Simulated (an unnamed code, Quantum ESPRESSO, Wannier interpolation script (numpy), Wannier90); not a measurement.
# SbAs: intrinsic spin Hall effect, part 2 of 3

Wanted: a Wannier model of SbAs with spin–orbit coupling and its spin Hall conductivity.

Quantum ESPRESSO and Wannier90; PBE, plane waves, spinors with spin–orbit coupling; Wannier interpolation.

So far. Step 2 (Self-consistent run): The run, held to time reversal, converged; its Fermi energy lies at 10.22 eV on this program's zero.

## (7) Check of the interpolation

Level of this step: PBE plane-wave DFT on spinors with spin-orbit coupling, PseudoDojo norm-conserving fully relativistic potentials; Wannier interpolation (Wannier90).

Before any sum the model is held against the path.

The input, w.win:

```
(the same file with)
geninterp = true
```

Run with:

```sh
> OMP_NUM_THREADS=1 postw90.x w > geninterp.out
```

The log of the run:

```text
[excerpt: banners, tables of k-points and intermediate centres left out]
                                    SYSTEM
                                    ------
                              Lattice Vectors (Ang)
                    a_1     2.032714   1.173588   3.716594
                    a_2    -2.032714   1.173588   3.716594
                    a_3     0.000000  -2.347176   3.716594
                   Unit Cell Volume:      53.19715  (Ang^3)
                        Reciprocal-Space Vectors (Ang^-1)
                    b_1     1.545516   0.892304   0.563525
                    b_2    -1.545516   0.892304   0.563525
                    b_3    -0.000000  -1.784608   0.563525
 *----------------------------------------------------------------------------*
 |   Site       Fractional Coordinate          Cartesian Coordinate (Ang)     |
 +----------------------------------------------------------------------------+
 | sb   1   0.22910   0.22910   0.22910   |    0.00000   0.00000   2.55440    |
 | as   1   0.77090   0.77090   0.77090   |   -0.00000   0.00000   8.59536    |
 *----------------------------------------------------------------------------*
 *-------------------------------- POSTW90 -----------------------------------*
 |  Number of Wannier Functions               :                16             |
 |  Number of electrons per state             :                 1             |
 |  Scissor shift applied to conduction bands :             0.000             |
 |  Number of valence bands                   :       not defined             |
 |  Fermi energy (eV)                         :             0.000             |
 |  Output verbosity (1=low, 5=high)          :                 1             |
 |  Timing Level (1=low, 5=high)              :                 1             |
[... cut ...]
 *----------------------------------------------------------------------------*
 *----------------------------------------------------------------------------*
 *------------------------Generic Band Interpolation--------------------------*
 |  Compute Properties at given k-points      :                 T             |
 |  Calculate band gradients                  :                 F             |
 |  Write data into a single file             :                 T             |
 *----------------------------------------------------------------------------*
 *---------------------------------- K-MESH ----------------------------------*
 +----------------------------------------------------------------------------+
 |                    Distance to Nearest-Neighbour Shells                    |
 |                    ------------------------------------                    |
 |          Shell             Distance (Ang^-1)          Multiplicity         |
 |          -----             -----------------          ------------         |
 +----------------------------------------------------------------------------+
 | The b-vectors are chosen automatically                                     |
 | The following shells are used:                       1,  2                 |
 +----------------------------------------------------------------------------+
 |                        Shell   # Nearest-Neighbours                        |
 |                        -----   --------------------                        |
 |                          1               2                                 |
 |                          2               6                                 |
 +----------------------------------------------------------------------------+
 | Completeness relation is fully satisfied [Eq. (B1), PRB 56, 12847 (1997)]  |
 +----------------------------------------------------------------------------+
 |                  b_k Vectors (Ang^-1) and Weights (Ang^2)                  |
 |                  ----------------------------------------                  |
 |            No.         b_k(x)      b_k(y)      b_k(z)        w_b           |
 |            ---        --------------------------------     --------        |
 +----------------------------------------------------------------------------+
 |                           b_k Directions (Ang^-1)                          |
 |                           -----------------------                          |
 |            No.           x           y           z                         |
 |            ---        --------------------------------                     |
 +----------------------------------------------------------------------------+
 Reading restart information from file w.chk :
 written on   at 01:30:22 ... done
 *---------------------------------------------------------------------------*
 |                      Generic Band Interpolation routines                  |
 *---------------------------------------------------------------------------*
 |                                All done.                                  |
 *---------------------------------------------------------------------------*
 *===========================================================================*
 *===========================================================================*
 All done: postw90 exiting
```

Hardware: 1 MPI rank of Arm Neoverse V2, shared host.

Wannier model against the run's bands. The electronic bands at the labelled points (eV, zero at the Fermi level; # counts the bands kept):

```
  point     #5     #6     #7     #8     #9    #10   #11   #12
      Γ  -1.80  -1.80  -1.58  -1.58   2.15   2.15  2.92  2.92
halfway  -1.47  -1.47  -0.97  -0.97   1.42   1.42  1.94  1.94
      T  -1.28  -1.28  -0.58  -0.58   0.58   0.58  0.95  0.95
halfway  -3.35  -3.24  -0.28  -0.20   0.65   0.71  3.65  3.82
     H2  -4.83  -4.74  -1.04  -1.03   1.05   1.07  5.20  5.29
halfway  -3.27  -3.11  -3.03  -2.84   2.84   2.87  3.17  3.30
     H0  -4.83  -4.74  -1.04  -1.03   1.05   1.07  5.20  5.30
halfway  -2.81  -2.69  -1.96  -1.86   0.53   0.58  2.93  3.04
      L  -2.23  -2.23  -0.43  -0.43  -0.12  -0.12  0.54  0.54
halfway  -2.02  -2.00  -1.31  -1.21   1.19   1.28  1.84  1.92
      Γ  -1.80  -1.80  -1.58  -1.58   2.15   2.15  2.92  2.92
```

The same for DFT:

```csv
point,#5,#6,#7,#8,#9,#10,#11,#12
Γ,-1.80,-1.80,-1.58,-1.58,1.86,1.86,2.77,2.77
T,-1.28,-1.28,-0.58,-0.58,0.58,0.58,0.95,0.95
H2,-4.83,-4.74,-1.03,-1.02,1.05,1.07,4.71,4.82
H0,-4.83,-4.74,-1.03,-1.02,1.05,1.07,4.71,4.82
L,-2.23,-2.23,-0.43,-0.43,-0.12,-0.12,0.54,0.54
Γ,-1.80,-1.80,-1.58,-1.58,1.86,1.86,2.77,2.77
```

Numbers from this step:

```
miss along the path near the Fermi energy, r.m.s.  : 0.0278 eV
miss along the path near the Fermi energy, largest : 0.1381 eV
```

## (8) Berry-phase sums

Now the model is summed over the zone. Several meshes show the convergence; the finer ones use the symmetry of the state to skip equivalent points.

A script takes Wannier90's subspace and gauge as they are, with no iterations of its own, and reads the exact spin matrices. Pairs of states closer than 0.02 eV are damped in the spin and orbital sums (the key broadening serves the optics alone). Meshes are rounded to multiples of the Wannier mesh, and the results are averaged over the point group, which imposes its zeros and equalities. 

The input, berry.in:

```
seed = w
model = wannier90
reduce_mesh = true
fermi_energy = 10.22164
temperature = 100
threads = 4
electrons = 10
meshes = 28 28 28  64 64 64  92 92 92
outer_window = -3.51 18.27
frozen_window = -3.51 11.31
broadening = 0.1
plane = -0.5 -0.5 -0.0  1 0 0  0 1 0
plane_points = 61
node_window = 0.2
node_mesh = 14
filled_bands = 10
```

Run with:

```sh
> python berry.py berry.in
```

The log of the run:

```text
Wannier interpolation of Berry-phase quantities

 bands 26, functions 16, k-points 64 (4 4 4), neighbours 8
 states in the outer window: 18 to 24; frozen: 10 to 14
 subspace: Omega_I = 22.2777 A^2 [...]; least singular value of the projections 5.96e-01; [...]; share on the trial orbitals 0.9907
 total spread 32.7792 A^2
   n      centre (A)                     spread (A^2)
   1    0.0000    0.0000    2.5437     1.5322
   2    0.0000    0.0000    2.5437     1.5322
   3    0.0000    0.0000    2.5540     2.4739
   4    0.0000    0.0000    2.5540     2.4739
   5    0.0000   -0.0713    2.6283     2.5010
   6    0.0000   -0.0713    2.6283     2.5010
[...]
sums are averaged over 12 operations of the point group (6 with time reversal)
 Fermi level of the model for 10 electrons at 100 K: 10.2904 eV (+69 meV from the typed one)
 model ready after 2 s

 anomalous Hall conductivity at the Fermi level (S/cm)
   mesh            T = 0: yz          zx          xy    |  T: yz          zx          xy       seconds   points summed
   28   28   28          0.0         0.0         0.0  |         0.0         0.0         0.0       3.2     21952
   64   64   64          0.0         0.0         0.0  |         0.0         0.0         0.0       3.9     26688
   92   92   92          0.0         0.0         0.0  |         0.0         0.0         0.0      10.6     73984
 mesh 28 28 28: spin Hall z:xy x:yz y:zx     689.1     228.3     130.4; orbital    -297.6    -637.0      77.2; Nernst   0.000   0.000   0.000
 mesh 64 64 64: spin Hall z:xy x:yz y:zx     663.9     263.3      95.6; orbital    -290.3    -638.9      85.3; Nernst   0.000   0.000   0.000
 mesh 92 92 92: spin Hall z:xy x:yz y:zx     655.8     270.9     104.8; orbital    -292.4    -639.5      84.2; Nernst   0.000   0.000   0.000
 largest part removed by the averaging on the shifted mesh 28 28 28 (noise of model and mesh): ahc 88, shc 96, ohc 22

 at the Fermi level, T = 100 K: states below 10.000, density of states 0.284 /eV a cell
[...]
plasma energies xx yy zz (eV):    2.474    2.474    2.387
[...]
spin Hall conductivity ((hbar/e) S/cm); rows current, columns field
   x        90.8        0.0        0.0
             0.0      -90.8      270.9
             0.0     -104.8        0.0
   y         0.0      -90.8     -270.9
           -90.8        0.0        0.0
           104.8        0.0        0.0
   z         0.0      655.8        0.0
          -655.8        0.0        0.0
             0.0        0.0        0.0
 orbital (atom-centred) Hall conductivity ((hbar/e) S/cm); rows current, columns field
   x       209.8        0.0        0.0
             0.0     -209.8     -639.5
             0.0      -84.2        0.0
   y         0.0     -209.8      639.5
          -209.8        0.0        0.0
            84.2        0.0        0.0
   z         0.0     -292.4        0.0
           292.4        0.0        0.0
             0.0        0.0        0.0
 Berry curvature dipole D_ab:   0.0000  -0.2043   0.0000   0.2043   0.0000   0.0000   0.0000   0.0000   0.0000

[...]
curvature map on 61 x 61 points: largest |Omega| x y z (A^2)       43.6       37.6       30.1

 touching points of neighbouring bands within 0.2 eV: 24 found (1 s; the search isn't exhaustive)
    k (fractional)              lower band  E-EF (eV)  Chern number
   0.2237   0.2237   0.3622        9       0.090 line or unresolved
   0.3622   0.2237   0.2237        9       0.090 line or unresolved
   0.2237   0.3622   0.2237        9       0.090 line or unresolved
  -0.3222  -0.2091  -0.2091        9      -0.187 line or unresolved
  -0.2091  -0.3222  -0.2091        9      -0.187 line or unresolved
  -0.2091  -0.2091  -0.3222        9      -0.187 line or unresolved
   0.0936   0.0936   0.4176       11      -0.031 line or unresolved
   0.0936   0.4176   0.0936       11      -0.031 line or unresolved
   0.4176   0.0936   0.0936       11      -0.031 line or unresolved
  -0.1160  -0.1160  -0.3994       11       0.055 line or unresolved
  -0.3994  -0.1160  -0.1160       11       0.055 line or unresolved
  -0.1160  -0.3994  -0.1160       11       0.055 line or unresolved
  -0.0416  -0.0870  -0.4873       11      -0.015 line or unresolved
  -0.0870  -0.4873  -0.0416       11      -0.015 line or unresolved
  -0.4873  -0.0870  -0.0416       11      -0.015 line or unresolved
  -0.4873  -0.0416  -0.0870       11      -0.015 line or unresolved
  -0.0870  -0.0416  -0.4873       11      -0.015 line or unresolved
  -0.0416  -0.4873  -0.0870       11      -0.015 line or unresolved
   0.0416   0.0870   0.4873       11      -0.015 line or unresolved
   0.4873   0.0416   0.0870       11      -0.015 line or unresolved
   0.0870   0.4873   0.0416       11      -0.015 line or unresolved
   0.4873   0.0870   0.0416       11      -0.015 line or unresolved
   0.0870   0.0416   0.4873       11      -0.015 line or unresolved
   0.0416   0.4873   0.0870       11      -0.015 line or unresolved

 hybrid Wannier centres of the lowest 10 bands of the model
   normal  place   least direct gap (eV)   Z2
   b1      0.0          0.117                  0
   b1      0.5          0.133                  1
   b2      0.0          0.117                  0
   b2      0.5          0.133                  1
   b3      0.0          0.117                  0
   b3      0.5          0.133                  1

 done after 24 s
```

Elapsed: 25 s, on 4 threads; peak memory 0.13 GiB.

Counting electrons on the dense mesh moves the Fermi energy by +69 meV from the typed one; the mesh and smearing of the self-consistent run and the miss of the model all enter. All sums of the script use the moved value.

The model follows the run's bands within 1.09 eV of the Fermi energy to 28 meV r.m.s. and 138 meV at worst, inside the 50 and 400 meV that were set as limits.

On the meshes from coarse to fine the spin Hall component z:xy at 100 K reads 689, 664 and 656 (hbar/e) S/cm. The last step changes it by about 1 %, so at the Fermi energy the sum has settled for this model.

T = 100 K, mesh [92, 92, 92]; the frozen window ends at +1.1 eV, and values beyond are untested. Spin Hall conductivity against shift of the Fermi energy, zero at the neutral filling; values in (hbar/e) S/cm:

| shift of the Fermi energy (eV) | z:xy | x:yz | y:zx |
| --- | --- | --- | --- |
| -1.50 | 109 | 89.7 | -34.4 |
| -1.40 | 10.6 | 67.5 | -27.2 |
| -1.30 | 29.2 | 28.2 | 13.5 |
| -1.20 | 75 | 16.7 | 62.3 |
| -1.10 | 101 | 5.8 | 33.5 |
| -1.00 | 116 | 5.5 | 13.3 |
| -0.90 | 131 | 10 | -8.7 |
| -0.80 | 155 | 18.6 | -33.6 |
| -0.65 | 150 | 47.1 | -43.2 |
| -0.55 | 140 | 93.1 | -25.8 |
| -0.45 | 155 | 152 | 9.4 |
| -0.35 | 151 | 111 | 10.2 |
| -0.25 | 193 | 134 | 42.8 |
| -0.15 | 290 | 207 | 118 |
| -0.05 | 475 | 238 | 96.1 |
| 0.00 | 656 | 271 | 105 |
| 0.05 | 847 | 324 | 89.3 |
| 0.15 | 1033 | 467 | 151 |
| 0.25 | 1021 | 453 | 119 |
| 0.35 | 792 | 370 | -32.4 |
| 0.45 | 641 | 324 | -138 |
| 0.55 | 517 | 303 | -228 |
| 0.65 | 513 | 300 | -280 |
| 0.80 | 676 | 343 | -227 |
| 0.90 | 558 | 340 | -136 |
| 1.00 | 455 | 342 | -38.2 |
| 1.10 | 348 | 352 | 87.1 |
| 1.20 | 186 | 366 | 150 |
| 1.30 | -40.1 | 354 | 151 |
| 1.40 | -222 | 322 | 128 |
| 1.50 | -317 | 293 | 114 |

Sign(Ω) log10(1 + |Ω|/Å²), Ω along y of the filled states over k along [1.0, 0.0, 0.0] and k along [0.0, 1.0, 0.0].

Ten even steps from '_' (-1.26) to '@' (1.26), each cell a mean:
```
========================----%%##@@##**++++++++++++++++++++==
========================::##@@@@@@##**++++++++++++++++++====
======================--..--++%%@@##****++++++++++++++======
==================++==::..::**##%%##****++++++++++==========
================++==--::--++########****++++++++============
============++++==--::==**####********++++++================
==========++====----==**######********++++==================
============--::--++########******++++++====================
--==----::..::==**########******++++======------------------
..++::....--++**########******++++======------::::....__....
**@@%%==++**########********++++====----------::::....____::
##@@@@%%%%####**********++++====--------::::::::--==++..__--
%%%%@@%%%%####******++++++====------::::::::--==**%%%%##==%%
******************++++++====------::::::::--++##%%##****++**
++++++++++++++++++++======------::::::::==**##**++++++++++++
++++++++++++++++++====--------::::::--++****++++==++++++++++
++++++++++++++++======--------::::--++##**++====++++++++++++
++++++++++++========----::::::::==**##**++==++++++++++++++++
++++++++++==========----::..::--##%%##++==++++++++++++++++++
++++++==============----::__..==**%%**++++++++++++++++++++++
++++==================--::______::##++++++++++++++++++++++++
++====================--::__::..****++++++++++++++++++++++++
```
Columns: k along [1.0, 0.0, 0.0] from -0.5 to 0.5; rows upwards: k along [0.0, 1.0, 0.0] from -0.5 to 0.5.

Touching points found near the Fermi energy:

| k1 | k2 | k3 | lower band of the model | E - EF (eV) | Chern number (0: line or unresolved) |
| --- | --- | --- | --- | --- | --- |
| 0.2237 | 0.2237 | 0.3622 | 9 | 0.09 | 0 |
| 0.3622 | 0.2237 | 0.2237 | 9 | 0.09 | 0 |
| 0.2237 | 0.3622 | 0.2237 | 9 | 0.09 | 0 |
| -0.3222 | -0.2091 | -0.2091 | 9 | -0.187 | 0 |
| -0.2091 | -0.3222 | -0.2091 | 9 | -0.187 | 0 |
| -0.2091 | -0.2091 | -0.3222 | 9 | -0.187 | 0 |
| 0.0936 | 0.0936 | 0.4176 | 11 | -0.031 | 0 |
| 0.0936 | 0.4176 | 0.0936 | 11 | -0.031 | 0 |
| 0.4176 | 0.0936 | 0.0936 | 11 | -0.031 | 0 |
| -0.116 | -0.116 | -0.3994 | 11 | 0.055 | 0 |
| -0.3994 | -0.116 | -0.116 | 11 | 0.055 | 0 |
| -0.116 | -0.3994 | -0.116 | 11 | 0.055 | 0 |
| -0.0416 | -0.087 | -0.4873 | 11 | -0.015 | 0 |
| -0.087 | -0.4873 | -0.0416 | 11 | -0.015 | 0 |
| -0.4873 | -0.087 | -0.0416 | 11 | -0.015 | 0 |
| -0.4873 | -0.0416 | -0.087 | 11 | -0.015 | 0 |
| -0.087 | -0.0416 | -0.4873 | 11 | -0.015 | 0 |
| -0.0416 | -0.4873 | -0.087 | 11 | -0.015 | 0 |
| 0.0416 | 0.087 | 0.4873 | 11 | -0.015 | 0 |
| 0.4873 | 0.0416 | 0.087 | 11 | -0.015 | 0 |
| 0.087 | 0.4873 | 0.0416 | 11 | -0.015 | 0 |
| 0.4873 | 0.087 | 0.0416 | 11 | -0.015 | 0 |
| 0.087 | 0.0416 | 0.4873 | 11 | -0.015 | 0 |
| 0.0416 | 0.4873 | 0.087 | 11 | -0.015 | 0 |

Lorentzian half width 0.1 eV; sound only where both levels lie in the frozen window. Table of interband conductivity by photon energy:

```
photon energy (eV)  Re xx = Re yy (S/cm)  Re zz (S/cm)
             0.000                  1299           909
             0.200                  1608          1139
             0.400                  3104          1477
             0.600                  5702          2075
             0.800                  7228          2634
             1.000                  7627          2939
             1.200                  8419          3545
             1.400                  9151          4426
             1.600                  9643          5465
             1.800                  9913          6591
             2.000                  9698          8057
             2.200                  9669         10465
             2.400                  9927         14258
             2.600                  8849         13458
             2.800                  7364         10403
             3.000                  6469          8610
             3.200                  5883          7480
             3.400                  5256          6595
             3.600                  4695          5789
             3.800                  4154          4978
             4.000                  3713          4304
             4.200                  3391          3706
             4.400                  3166          3221
             4.600                  2918          2824
             4.800                  2669          2541
             5.000                  2503          2300
             5.200                  2290          2052
             5.400                  2172          1844
             5.600                  2053          1680
             5.800                  1931          1541
             6.000                  1831          1422
```

(Part 2 of 3 ends here.)

[Logs and program files are shortened in this print: banners, set-up blocks, solver, clock and traceback lines can be left out without a mark of their own.]

[Logs are printed without paths, hosts, clocks, repeated set-up lines and the standing remarks that a program may print on its own settings, such as how far it seeks lower states.]

[Hosts, paths, dates, database ids (printed as entryN), source tags and the programs' standing remarks are cut or masked in the printed files.]

[Where a cell is said to come from a database of computed structures, the database is the Materials Project.]

[Lattice constants of own cells that a recipe calls measured were typed without a cited source.]

[This study's Quantum ESPRESSO runs used version 7.5.]
